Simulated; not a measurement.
## Charge state 0 of V_N-Pt_Al in AlN (P6_3mc)

One charge state (0) of a complex in AlN (P6_3mc), run in a cell of 72 host atoms with 1 site emptied and Pt put on another atom's site.

Program: an electronic-structure code. Level of theory: plane-wave PAW DFT, r2SCAN; relaxation and single points of a defect supercell. Results are calculated unless marked as measured.

**1. The structure**

The cell holds 71 atoms: 35 Al, 35 N and 1 Pt. Cell: a = 9.320 Å, b = 9.320 Å, c = 9.956 Å, α = 90.0°, β = 90.0°, γ = 120.0°. It derives from AlN (space group P6_3mc). Nearest the centre at fractional (0.667, 0.500, 0.470): Pt57 at 0.94 Å, Al33 at 2.37 Å, N63 at 2.37 Å, Al26 at 2.39 Å, N66 at 2.39 Å, N58 at 2.39 Å, Al34 at 2.39 Å, N59 at 2.92 Å.

As a file:

```xyz
71
Lattice="9.3196 0.0000 0.0000 -4.6598 8.0710 0.0000 0.0000 0.0000 9.9565" Properties=species:S:1:pos:R:3 pbc="T T T"
Al    1.5533    0.8968    2.4852
Al    0.0000    1.7936    4.9743
N     1.5533    0.8968    4.3848
N     0.0000    1.7936    1.8957
Al    1.5533    0.8968    7.4634
Al    0.0000    1.7936    9.9525
N     1.5533    0.8968    9.3631
N     0.0000    1.7936    6.8739
Al    0.0000    3.5871    2.4852
Al   -1.5533    4.4839    4.9743
N     0.0000    3.5871    4.3848
N    -1.5533    4.4839    1.8957
Al    0.0000    3.5871    7.4634
Al   -1.5533    4.4839    9.9525
N     0.0000    3.5871    9.3631
N    -1.5533    4.4839    6.8739
Al   -1.5533    6.2774    2.4852
Al   -3.1065    7.1742    4.9743
N    -1.5533    6.2774    4.3848
N    -3.1065    7.1742    1.8957
Al   -1.5533    6.2774    7.4634
Al   -3.1065    7.1742    9.9525
N    -1.5533    6.2774    9.3631
N    -3.1065    7.1742    6.8739
Al    4.6598    0.8968    2.4852
Al    3.1065    1.7936    4.9743
N     4.6598    0.8968    4.3848
N     3.1065    1.7936    1.8957
Al    4.6598    0.8968    7.4634
Al    3.1065    1.7936    9.9525
N     4.6598    0.8968    9.3631
N     3.1065    1.7936    6.8739
Al    3.1065    3.5871    2.4852
Al    1.5533    4.4839    4.9743
N     1.5533    4.4839    1.8957
Al    3.1065    3.5871    7.4634
Al    1.5533    4.4839    9.9525
N     3.1065    3.5871    9.3631
N     1.5533    4.4839    6.8739
Al    1.5533    6.2774    2.4852
Al    0.0000    7.1742    4.9743
N     1.5533    6.2774    4.3848
N     0.0000    7.1742    1.8957
Al    1.5533    6.2774    7.4634
Al    0.0000    7.1742    9.9525
N     1.5533    6.2774    9.3631
N     0.0000    7.1742    6.8739
Al    7.7663    0.8968    2.4852
Al    6.2130    1.7936    4.9743
N     7.7663    0.8968    4.3848
N     6.2130    1.7936    1.8957
Al    7.7663    0.8968    7.4634
Al    6.2130    1.7936    9.9525
N     7.7663    0.8968    9.3631
N     6.2130    1.7936    6.8739
Al    6.2130    3.5871    2.4852
Pt    4.6598    4.4839    4.9743
N     6.2130    3.5871    4.3848
N     4.6598    4.4839    1.8957
Al    6.2130    3.5871    7.4634
Al    4.6598    4.4839    9.9525
N     6.2130    3.5871    9.3631
N     4.6598    4.4839    6.8739
Al    4.6598    6.2774    2.4852
Al    3.1065    7.1742    4.9743
N     4.6598    6.2774    4.3848
N     3.1065    7.1742    1.8957
Al    4.6598    6.2774    7.4634
Al    3.1065    7.1742    9.9525
N     4.6598    6.2774    9.3631
N     3.1065    7.1742    6.8739
```

Known beforehand: the electronic dielectric constant, (4.49, 4.49, 4.72), and the static one, (8.15, 8.15, 9.65), computed on the host (DFPT, PBEsol, on the r2SCAN cell), and a cell off the functional's own equilibrium shifts the ionic part.

The cell's shortest repeat is 9.3 Å.

The run is spin-polarised, with the moment locked to 2 μB.

**2. Geometry, r2SCAN**

Each atom starts 0.05 Å or so off its site in a random direction: a symmetric start keeps its symmetry, and would miss off-centre moves and Jahn–Teller distortions. Forces are taken at one point at (¼, ¼, ¼). The moment is locked at 2 μB to get this spin state; other moments, where tried, are runs of their own.

Input file q0_M2.relax/input.yaml:

```yaml
crystal:
  lattice:
    - [9.31956554, 9.0e-08, 0.0]
    - [-4.65978284, 8.07098046, 0.0]
    - [0.0, 0.0, 9.95647772]
  atoms:
    - { symbol: Al, position: [0.22222222, 0.11111111, 0.24960167] }
    - { symbol: Al, position: [0.11111111, 0.22222222, 0.49960167] }
    - { symbol: "N", position: [0.22222222, 0.11111111, 0.44039833] }
    - { symbol: "N", position: [0.11111111, 0.22222222, 0.19039833] }
    - { symbol: Al, position: [0.22222222, 0.11111111, 0.74960167] }
    - { symbol: Al, position: [0.11111111, 0.22222222, 0.99960167] }
    - { symbol: "N", position: [0.22222222, 0.11111111, 0.94039833] }
    - { symbol: "N", position: [0.11111111, 0.22222222, 0.69039833] }
    - { symbol: Al, position: [0.22222222, 0.44444444, 0.24960167] }
    - { symbol: Al, position: [0.11111111, 0.55555556, 0.49960167] }
    - { symbol: "N", position: [0.22222222, 0.44444444, 0.44039833] }
    - { symbol: "N", position: [0.11111111, 0.55555556, 0.19039833] }
    - { symbol: Al, position: [0.22222222, 0.44444444, 0.74960167] }
    - { symbol: Al, position: [0.11111111, 0.55555556, 0.99960167] }
    - { symbol: "N", position: [0.22222222, 0.44444444, 0.94039833] }
    - { symbol: "N", position: [0.11111111, 0.55555556, 0.69039833] }
    - { symbol: Al, position: [0.22222222, 0.77777778, 0.24960167] }
    - { symbol: Al, position: [0.11111111, 0.88888889, 0.49960167] }
    - { symbol: "N", position: [0.22222222, 0.77777778, 0.44039833] }
    - { symbol: "N", position: [0.11111111, 0.88888889, 0.19039833] }
    - { symbol: Al, position: [0.22222222, 0.77777778, 0.74960167] }
    - { symbol: Al, position: [0.11111111, 0.88888889, 0.99960167] }
    - { symbol: "N", position: [0.22222222, 0.77777778, 0.94039833] }
    - { symbol: "N", position: [0.11111111, 0.88888889, 0.69039833] }
    - { symbol: Al, position: [0.55555556, 0.11111111, 0.24960167] }
    - { symbol: Al, position: [0.44444444, 0.22222222, 0.49960167] }
    - { symbol: "N", position: [0.55555556, 0.11111111, 0.44039833] }
    - { symbol: "N", position: [0.44444444, 0.22222222, 0.19039833] }
    - { symbol: Al, position: [0.55555556, 0.11111111, 0.74960167] }
    - { symbol: Al, position: [0.44444444, 0.22222222, 0.99960167] }
    - { symbol: "N", position: [0.55555556, 0.11111111, 0.94039833] }
    - { symbol: "N", position: [0.44444444, 0.22222222, 0.69039833] }
    - { symbol: Al, position: [0.55555556, 0.44444444, 0.24960167] }
    - { symbol: Al, position: [0.44444444, 0.55555556, 0.49960167] }
    - { symbol: "N", position: [0.44444444, 0.55555556, 0.19039833] }
    - { symbol: Al, position: [0.55555556, 0.44444444, 0.74960167] }
    - { symbol: Al, position: [0.44444444, 0.55555556, 0.99960167] }
    - { symbol: "N", position: [0.55555556, 0.44444444, 0.94039833] }
    - { symbol: "N", position: [0.44444444, 0.55555556, 0.69039833] }
    - { symbol: Al, position: [0.55555556, 0.77777778, 0.24960167] }
    - { symbol: Al, position: [0.44444444, 0.88888889, 0.49960167] }
    - { symbol: "N", position: [0.55555556, 0.77777778, 0.44039833] }
    - { symbol: "N", position: [0.44444444, 0.88888889, 0.19039833] }
    - { symbol: Al, position: [0.55555556, 0.77777778, 0.74960167] }
    - { symbol: Al, position: [0.44444444, 0.88888889, 0.99960167] }
    - { symbol: "N", position: [0.55555556, 0.77777778, 0.94039833] }
    - { symbol: "N", position: [0.44444444, 0.88888889, 0.69039833] }
    - { symbol: Al, position: [0.88888889, 0.11111111, 0.24960167] }
    - { symbol: Al, position: [0.77777778, 0.22222222, 0.49960167] }
    - { symbol: "N", position: [0.88888889, 0.11111111, 0.44039833] }
    - { symbol: "N", position: [0.77777778, 0.22222222, 0.19039833] }
    - { symbol: Al, position: [0.88888889, 0.11111111, 0.74960167] }
    - { symbol: Al, position: [0.77777778, 0.22222222, 0.99960167] }
    - { symbol: "N", position: [0.88888889, 0.11111111, 0.94039833] }
    - { symbol: "N", position: [0.77777778, 0.22222222, 0.69039833] }
    - { symbol: Al, position: [0.88888889, 0.44444444, 0.24960167] }
    - { symbol: Pt, position: [0.77777778, 0.55555556, 0.49960167] }
    - { symbol: "N", position: [0.88888889, 0.44444444, 0.44039833] }
    - { symbol: "N", position: [0.77777778, 0.55555556, 0.19039833] }
    - { symbol: Al, position: [0.88888889, 0.44444444, 0.74960167] }
    - { symbol: Al, position: [0.77777778, 0.55555556, 0.99960167] }
    - { symbol: "N", position: [0.88888889, 0.44444444, 0.94039833] }
    - { symbol: "N", position: [0.77777778, 0.55555556, 0.69039833] }
    - { symbol: Al, position: [0.88888889, 0.77777778, 0.24960167] }
    - { symbol: Al, position: [0.77777778, 0.88888889, 0.49960167] }
    - { symbol: "N", position: [0.88888889, 0.77777778, 0.44039833] }
    - { symbol: "N", position: [0.77777778, 0.88888889, 0.19039833] }
    - { symbol: Al, position: [0.88888889, 0.77777778, 0.74960167] }
    - { symbol: Al, position: [0.77777778, 0.88888889, 0.99960167] }
    - { symbol: "N", position: [0.88888889, 0.77777778, 0.94039833] }
    - { symbol: "N", position: [0.77777778, 0.88888889, 0.69039833] }
  host:
    repeats: [3, 3, 2]
    atoms:
      - { symbol: Al, position: [0.66666667, 0.33333333, 0.49920333] }
      - { symbol: Al, position: [0.33333333, 0.66666667, 0.99920333] }
      - { symbol: "N", position: [0.66666667, 0.33333333, 0.88079667] }
      - { symbol: "N", position: [0.33333333, 0.66666667, 0.38079667] }
basis:
  ecutwfc: 500
  xc_grid: 2
hamiltonian:
  xc: r2scan
  pseudopotentials: { kind: paw, paw: { folder: soft_1 } }
kpoints:
  mp_grid: { grid: [1, 1, 1], shift: [0.25, 0.25, 0.25] }
magnetization:
  spin_polarized: true
  initial_magnetization: 2
  spin_locking: { lock_magnetization: hard }
scf:
  occupations: { method: fixed }
  max_iter: 60
output:
  forces: true
  charged_corrections:
    epsilon: [4.49, 4.49, 4.72]
    static_epsilon: [8.15, 8.15, 9.65]
    defect_position: [0.666667, 0.5, 0.47]
relax:
  f_tol: 0.02
  max_steps: 80
  random_displacement: { amplitude: 0.05, seed: 6482 }
checkpoint:
  write: "../q0_M2.relax.run"
  compress: false
  write_wavefunctions: true
  write_every: 100000
```

Started as:

```
$ dft run input.yaml --threads 4 --pin off --max-ram 15073MiB --backend cpu --events-out ev --progress --plain --runs-dir out
```

Numbers of over 12 decimals in the logs are rounded to 6 here.

Log:

```text
[... repeated set-up lines and file paths are left out, and long positions are rounded to six places ...]
Warning: This run holds its total moment fixed (magnetization.spin_locking.lock_magnetization: hard) and mixes its density by anderson or broyden (scf.mixing.algorithm, typed or taken by auto). [...]
Engine: dft, aarch64-unknown-linux-gnu
Pseudopotentials: kind: paw
Pseudopotential: Al, paw, valence charge 3, recommended cutoff 500 eV (meta_gga), soft_1/Al.paw
Pseudopotential: N, paw, valence charge 5, recommended cutoff 500 eV (meta_gga), soft_1/N.paw
Pseudopotential: Pt, paw, valence charge 18, recommended cutoff 500 eV (meta_gga), soft_1/Pt.paw
Functional definition: r2SCAN
  parameter k0 = 0.174
  parameter k1 = 0.065
  parameter a1 = 4.9479
  exchange = r2scan_x(k0 = k0, k1 = k1, a1 = a1)
  correlation = r2scan_c
Crystal: 71 atoms, lattice volume = 748.907 Å³
Basis set: ecut = 500 eV, 18913 PW (Γ), exchange–correlation on 144×144×150 points (8 copies of the dense FFT grid, shifted against one another)
Bands: 221, of which v1, the nominal top of the filled ones, is band 149 counted from 1 (148 counted from 0)
Symmetry: 1 space group operations
k-points: 1
Non-local potential: Al, projectors of the file, l = 0: 2, l = 1: 2, l = 2: 1
Non-local potential: N, projectors of the file, l = 0: 2, l = 1: 2, l = 2: 1
Non-local potential: Pt, projectors of the file, l = 0: 3, l = 1: 2, l = 2: 2, l = 3: 1
PAW form: soft (Blöchl's): semilocal exchange-correlation on the pseudo side does not see the compensation charge
PAW frozen core: Al, regenerated for the run's functional (the file was generated under x = pbe(κ = 0.804, μ = 0.219515), c = pbe(β = 0.066725))
PAW frozen core: N, regenerated for the run's functional (the file was generated under x = pbe(κ = 0.804, μ = 0.219515), c = pbe(β = 0.066725))
PAW frozen core: Pt, regenerated for the run's functional (the file was generated under x = pbe(κ = 0.804, μ = 0.219515), c = pbe(β = 0.066725))
PAW one-centre angular grid: Al, 302 points (default); XC on 160 Gauss nodes
PAW one-centre angular grid: N, 302 points (default); XC on 160 Gauss nodes
PAW one-centre angular grid: Pt, 590 points (default); XC on 160 Gauss nodes
Initial density: superposition of atomic densities (chi_scale 0.1, normalization cell, long waves kept (reshape's long-wave potential 0.20 eV rms))
Starting moments: Σ|m| = 2 μB on 71 of 71 sites
Initial wavefunctions: pseudopotential atomic-orbital guess
Functional: x = r2scan, c = r2scan; τ floored in thin density (d = 2e-4 eV/Å³)
SCF iter   1: F=—  HF=-45060.643007 eV  |F-HF|=—  |Δ(HF+E_count)|=         —  Δρ=6.87e-2 (↑6.55e-2 ↓6.87e-2)  dr2=1.63e2  dr2_τ=4.86e0  dr2_m=5.58e-1  M=2.000 μB ∫|m|=2.017 μB  β_m=1.20  ethr=3.10e-3  ⟨swp⟩=5.0  Hψ=1659  notcnv=0  defer=134
preconditioner: auto → Resta (q_TF=auto, 2.340 Å⁻¹)  ε∞=3.4  [insulator: Δε(μ)=0.536 eV  Ē_g=14.927 eV  n_scr=162 (ndim 8)  ℏωp=23.1 eV  f_vac=0.000  ε∞_Penn≈3.4]
spin=Collinear: Resta preconditioning applied to the charge; magnetization (m = ρ↑ − ρ↓) channel mixes plain (no charge-response kernel on spin).
SCF iter   2: F=—  HF=-45029.148039 eV  |F-HF|=—  |Δ(HF+E_count)|=    3.15e1  Δρ=3.47e-2 (↑3.47e-2 ↓3.42e-2)  dr2=4.33e1  dr2_τ=3.98e-1  dr2_m=1.83e-2  M=2.000 μB ∫|m|=2.135 μB  β_m=1.20  ethr=3.10e-3  ⟨swp⟩=3.0  Hψ=764  notcnv=0  defer=140  κ⁻¹=1.0e0(r=1)
SCF iter   3: F=—  HF=-45025.039310 eV  |F-HF|=—  |Δ(HF+E_count)|=    4.11e0  Δρ=1.76e-2 (↑1.76e-2 ↓1.76e-2)  dr2=6.01e0  dr2_τ=6.09e-2  dr2_m=5.04e-3  M=2.000 μB ∫|m|=2.192 μB  β_m=1.20  ethr=3.10e-3  ⟨swp⟩=2.0  Hψ=751  notcnv=0  defer=138  κ⁻¹=6.7e-2(r=2)
SCF iter   4: F=—  HF=-45025.668211 eV  |F-HF|=—  |Δ(HF+E_count)|=   6.29e-1  Δρ=1.16e-2 (↑1.16e-2 ↓1.16e-2)  dr2=2.08e0  dr2_τ=2.96e-2  dr2_m=1.31e-3  M=2.000 μB ∫|m|=2.199 μB  β_m=1.20  ethr=2.02e-3  ⟨swp⟩=2.0  Hψ=391  notcnv=0  defer=140  κ⁻¹=7.4e-3(r=3)
SCF iter   5: F=—  HF=-45025.857267 eV  |F-HF|=—  |Δ(HF+E_count)|=   1.89e-1  Δρ=2.40e-3 (↑2.25e-3 ↓2.40e-3)  dr2=1.04e-1  dr2_τ=2.15e-3  dr2_m=1.44e-3  M=2.000 μB ∫|m|=2.192 μB  β_m=1.20  ethr=6.96e-4  ⟨swp⟩=2.0  Hψ=315  notcnv=0  defer=140  κ⁻¹=6.5e-4(r=4)
SCF iter   6: F=—  HF=-45025.870190 eV  |F-HF|=—  |Δ(HF+E_count)|=   1.29e-2  Δρ=8.82e-4 (↑8.82e-4 ↓8.51e-4)  dr2=1.22e-2  dr2_τ=3.03e-4  dr2_m=5.55e-4  M=2.000 μB ∫|m|=2.187 μB  β_m=1.20  ethr=3.50e-5  ⟨swp⟩=2.0  Hψ=679  notcnv=0  defer=140  κ⁻¹=2.6e-4(r=5)
SCF iter   7: F=—  HF=-45025.872873 eV  |F-HF|=—  |Δ(HF+E_count)|=   2.68e-3  Δρ=6.14e-4 (↑6.14e-4 ↓6.14e-4)  dr2=5.99e-3  dr2_τ=1.05e-4  dr2_m=8.36e-6  M=2.000 μB ∫|m|=2.183 μB  β_m=1.20  ethr=4.09e-6  ⟨swp⟩=2.0  Hψ=315  notcnv=0  defer=140  κ⁻¹=1.9e-5(r=6)
SCF iter   8: F=—  HF=-45025.873065 eV  |F-HF|=—  |Δ(HF+E_count)|=   1.92e-4  Δρ=2.23e-4 (↑2.14e-4 ↓2.23e-4)  dr2=8.17e-4  dr2_τ=2.30e-5  dr2_m=2.03e-5  M=2.000 μB ∫|m|=2.180 μB  β_m=1.20  ethr=2.01e-6  ⟨swp⟩=2.5  Hψ=636  notcnv=0  defer=140  κ⁻¹=4.9e-6(r=7)
SCF iter   9: F=—  HF=-45025.873346 eV  |F-HF|=—  |Δ(HF+E_count)|=   2.81e-4  Δρ=7.08e-5 (↑6.77e-5 ↓7.08e-5)  dr2=1.38e-4  dr2_τ=1.57e-6  dr2_m=6.30e-7  M=2.000 μB ∫|m|=2.179 μB  β_m=1.20  ethr=2.74e-7  ⟨swp⟩=2.0  Hψ=683  notcnv=0  defer=140  κ⁻¹=6.1e-7(r=8)
[...]
relax step   4: F+E_penalty+E_count = -45030.27867289 eV  Δ(F+E_penalty+E_count) = -5.603e-1 eV  max|allowed force component| = 7.722e-1 eV/Å  Δτ_max = 0.1952 Å  (8 SCF iters, dr2 threshold 1.00e-4 eV, accepted)
relax step   5: F+E_penalty+E_count = -45030.49102927 eV  Δ(F+E_penalty+E_count) = -2.124e-1 eV  max|allowed force component| = 3.431e-1 eV/Å  Δτ_max = 0.2000 Å  (8 SCF iters, dr2 threshold 1.00e-4 eV, accepted)
relax step   6: F+E_penalty+E_count = -45030.48639168 eV  Δ(F+E_penalty+E_count) = +4.638e-3 eV  max|allowed force component| = 3.920e-1 eV/Å  Δτ_max = 0.0742 Å  (8 SCF iters, dr2 threshold 2.32e-5 eV, rejected (line search))
relax step   7: F+E_penalty+E_count = -45030.52155577 eV  Δ(F+E_penalty+E_count) = -3.053e-2 eV  max|allowed force component| = 7.632e-2 eV/Å  Δτ_max = 0.0363 Å  (10 SCF iters, accepted)
[...]
relax step   8: F+E_penalty+E_count = -45030.52275733 eV  Δ(F+E_penalty+E_count) = -1.202e-3 eV  max|allowed force component| = 1.328e-2 eV/Å  Δτ_max = 0.0108 Å  (9 SCF iters, accepted)
NSCF: frozen V_eff on 1 k-points
the band table was solved once a step of the walk had ended and its energy, with any forces and stress, was formed, with the checks that follow a solve (2383 applications of the Hamiltonian). They found nothing against the state; [...]
iter 1 solved again at ethr=4.74e-12 eV; its pass at ethr=3.10e-3 eV (dr2=1.41e-8 eV) is discarded
SCF iter   1: F=—  HF=-45030.522757 eV  |F-HF|=—  |Δ(HF+E_count)|=         —  Δρ=1.06e-6 (↑1.03e-6 ↓1.06e-6)  dr2=1.41e-8  dr2_τ=2.60e-10  dr2_m=9.86e-11  M=2.000 μB ∫|m|=2.257 μB  β_m=1.20  ethr=4.74e-12  ⟨swp⟩=1.0  Hψ=1234  notcnv=0
SCF iter   2: F=-45030.522757 eV  HF=-45030.522757 eV  |F-HF|=9.39e-9  |Δ(HF+E_count)|=   7.76e-9  Δρ=7.74e-7 (↑7.68e-7 ↓7.74e-7)  dr2=7.69e-9  dr2_τ=1.28e-10  dr2_m=4.30e-12  M=2.000 μB ∫|m|=2.257 μB  ethr=4.73e-12  ⟨swp⟩=2.0  Hψ=748  notcnv=0
SCF 9 converged in 2 iterations: F = -45030.522757 eV  dr2 = 7.69e-9
NSCF: frozen V_eff on 1 k-points
the band table was solved once a step of the walk had ended and its energy, with any forces and stress, was formed, with the checks that follow a solve (1566 applications of the Hamiltonian). They found nothing against the state; [...]
SCF converged after 2 iterations
Stability not checked: this state was not tested for a lower state beside it, because the mixer in use, unlike msr1, does not test its closes by its own steps (another_mixer; see scf.mixing.algorithm and scf.lower_state_search)
Magnetization: 2.0000 μB (150.0000 up, 148.0000 down)
Absolute magnetization: 2.2622 μB (∫|ρ↑−ρ↓|, with the PAW one-centre terms)
Spin contamination: 0.0118 ħ² per cell (⟨S²⟩ above its minimum at these occupations)
Per-site moments (μB) at R_I (Å): [(-0.000116873, 0.776796), (-0.00010998, 0.780097), (0.029441, 0.775913), [... 68 left out ...]
Free energy (F): -45030.522757 eV
Harris-Foulkes:  -45030.522757 eV  (|F-HF|=9.39e-9)
Internal energy: -45030.522757 eV  (E = F + TS)
E sigma→0 (E₀):  -45030.522757 eV
Fermi energy:    7.936412 (↑ 7.904447, ↓ 7.936412) eV
--- Per-component energies (eV) ---
  E_band       = 54.617324
  E_kinetic    = 6112.160008
  E_local      = -10440.185085  (includes V_loc(G=0)·N_el)
  E_nonlocal   = 1733.229310
  E_hartree    = 4011.988561
  E_xc         = -3588.358013
  E_vxc        = -4423.163598  (∫ρ·V_xc dr)
  E_paw        = -30683.368399  (= ΣΔE_a)
  E_vpaw       = -1191.500926  (= ΣTr[D̂ρ^β])
  E_aug_tail   = 0.001151  (compensation charges beyond the density's cutoff)
  E_vtau       = 240.099263  (kinetic-family band-sum trace: ∫τ·v_τ [+ j·A + Jᵃ·Aᵃ] dr)
  E_ewald      = -12172.620122
  E_core_change = -3.370168  (= ΣΔE_core)
  E_smearing   = -0.000000  (= −TS)
  E_closure    = -0.000000  (closes the sum)
  Σ components = -45030.522757   (vs F -45030.522757, Δ=0.00e0)
--- Forces (eV/Å), atoms counted from 1 ---
  atom   1  Al     0.00025078     0.00024203    -0.00068124
  atom   2  Al    -0.00451406    -0.00012412    -0.00114663
  [... 23 atoms left out ...]
  atom  26  Al    -0.00706725    -0.00628701     0.00299009
  [... 6 atoms left out ...]
  atom  33  Al    -0.00368441     0.00121423     0.00413673
  atom  34  Al     0.00701855     0.00226148    -0.00515713
  [... 1 atom left out ...]
  atom  36  Al     0.00665109     0.00170333    -0.00247317
  [... 20 atoms left out ...]
  atom  57  Pt    -0.00123283    -0.01199647     0.00731878
  atom  58  N     -0.00349017     0.00649958     0.00028289
  atom  59  N      0.00309381     0.00249381     0.00071992
  [... 3 atoms left out ...]
  atom  63  N     -0.00338921     0.00072335    -0.00404308
  atom  64  Al    -0.00062478     0.00070149     0.00140381
  [... 1 atom left out ...]
  atom  66  N      0.00048633     0.01326632    -0.00235748
  [... 5 atoms left out ...]
  max |Σ_I F_I| component: 7.41e-3 eV/Å
--- Band table (eV) ---
  k-point 0 ↑: bands = ["-92.0188", "-45.7061", "-45.6419", "-45.4408", [... 213 left out ...] "17.9646", "18.0139", "18.0625", "18.1648"]
  k-point 0 ↓: bands = ["-91.6104", "-45.1914", "-45.1059", "-44.9917", [... 213 left out ...] "17.9976", "18.0462", "18.0910", "18.2079"]
--- Relaxed structure (8 steps of the walk, 7 accepted, 0 SCFs on fresh bases) ---
  F+E_penalty+E_count = -45030.52275733 eV   max|allowed force component| = 1.328e-2 eV/Å
  atoms:
    - { symbol: Al, position: [0.223565, 0.111375, 0.251318] }
    - { symbol: Al, position: [0.114621, 0.223799, 0.500990] }
    [... 23 atoms left out ...]
    - { symbol: Al, position: [0.445053, 0.215631, 0.505617] }
    [... 6 atoms left out ...]
    - { symbol: Al, position: [0.562005, 0.448256, 0.240949] }
    - { symbol: Al, position: [0.459276, 0.563500, 0.504843] }
    [... 1 atom left out ...]
    - { symbol: Al, position: [0.552725, 0.443441, 0.750137] }
    [... 20 atoms left out ...]
    - { symbol: Pt, position: [0.701369, 0.508951, 0.474509] }
    - { symbol: N, position: [0.900058, 0.440770, 0.438656] }
    - { symbol: N, position: [0.784348, 0.557386, 0.186763] }
    [... 3 atoms left out ...]
    - { symbol: N, position: [0.772851, 0.551710, 0.697070] }
    - { symbol: Al, position: [0.889838, 0.778679, 0.248660] }
    [... 1 atom left out ...]
    - { symbol: N, position: [0.888872, 0.784530, 0.436706] }
    [... 5 atoms left out ...]
```

It took 3.7 min on 4 threads of Arm Neoverse V2, shared host; peak memory 2.7 GiB; 15 min of CPU time.

[end of part 1 of 2]

[Logs are printed without paths, hosts, clocks, repeated set-up lines and the standing remarks that a program may print on its own settings, such as how far it seeks lower states.]

[Hosts, paths, dates, database ids (printed as entryN), source tags and the programs' standing remarks are cut or masked in the printed files.]

[A defect's name tells the site on which it was built; relaxed atoms can leave that site.]

[For some hosts the program warned that the k-mesh of the response run may be too coarse for force constants and the static dielectric constant; such warnings are not shown here.]
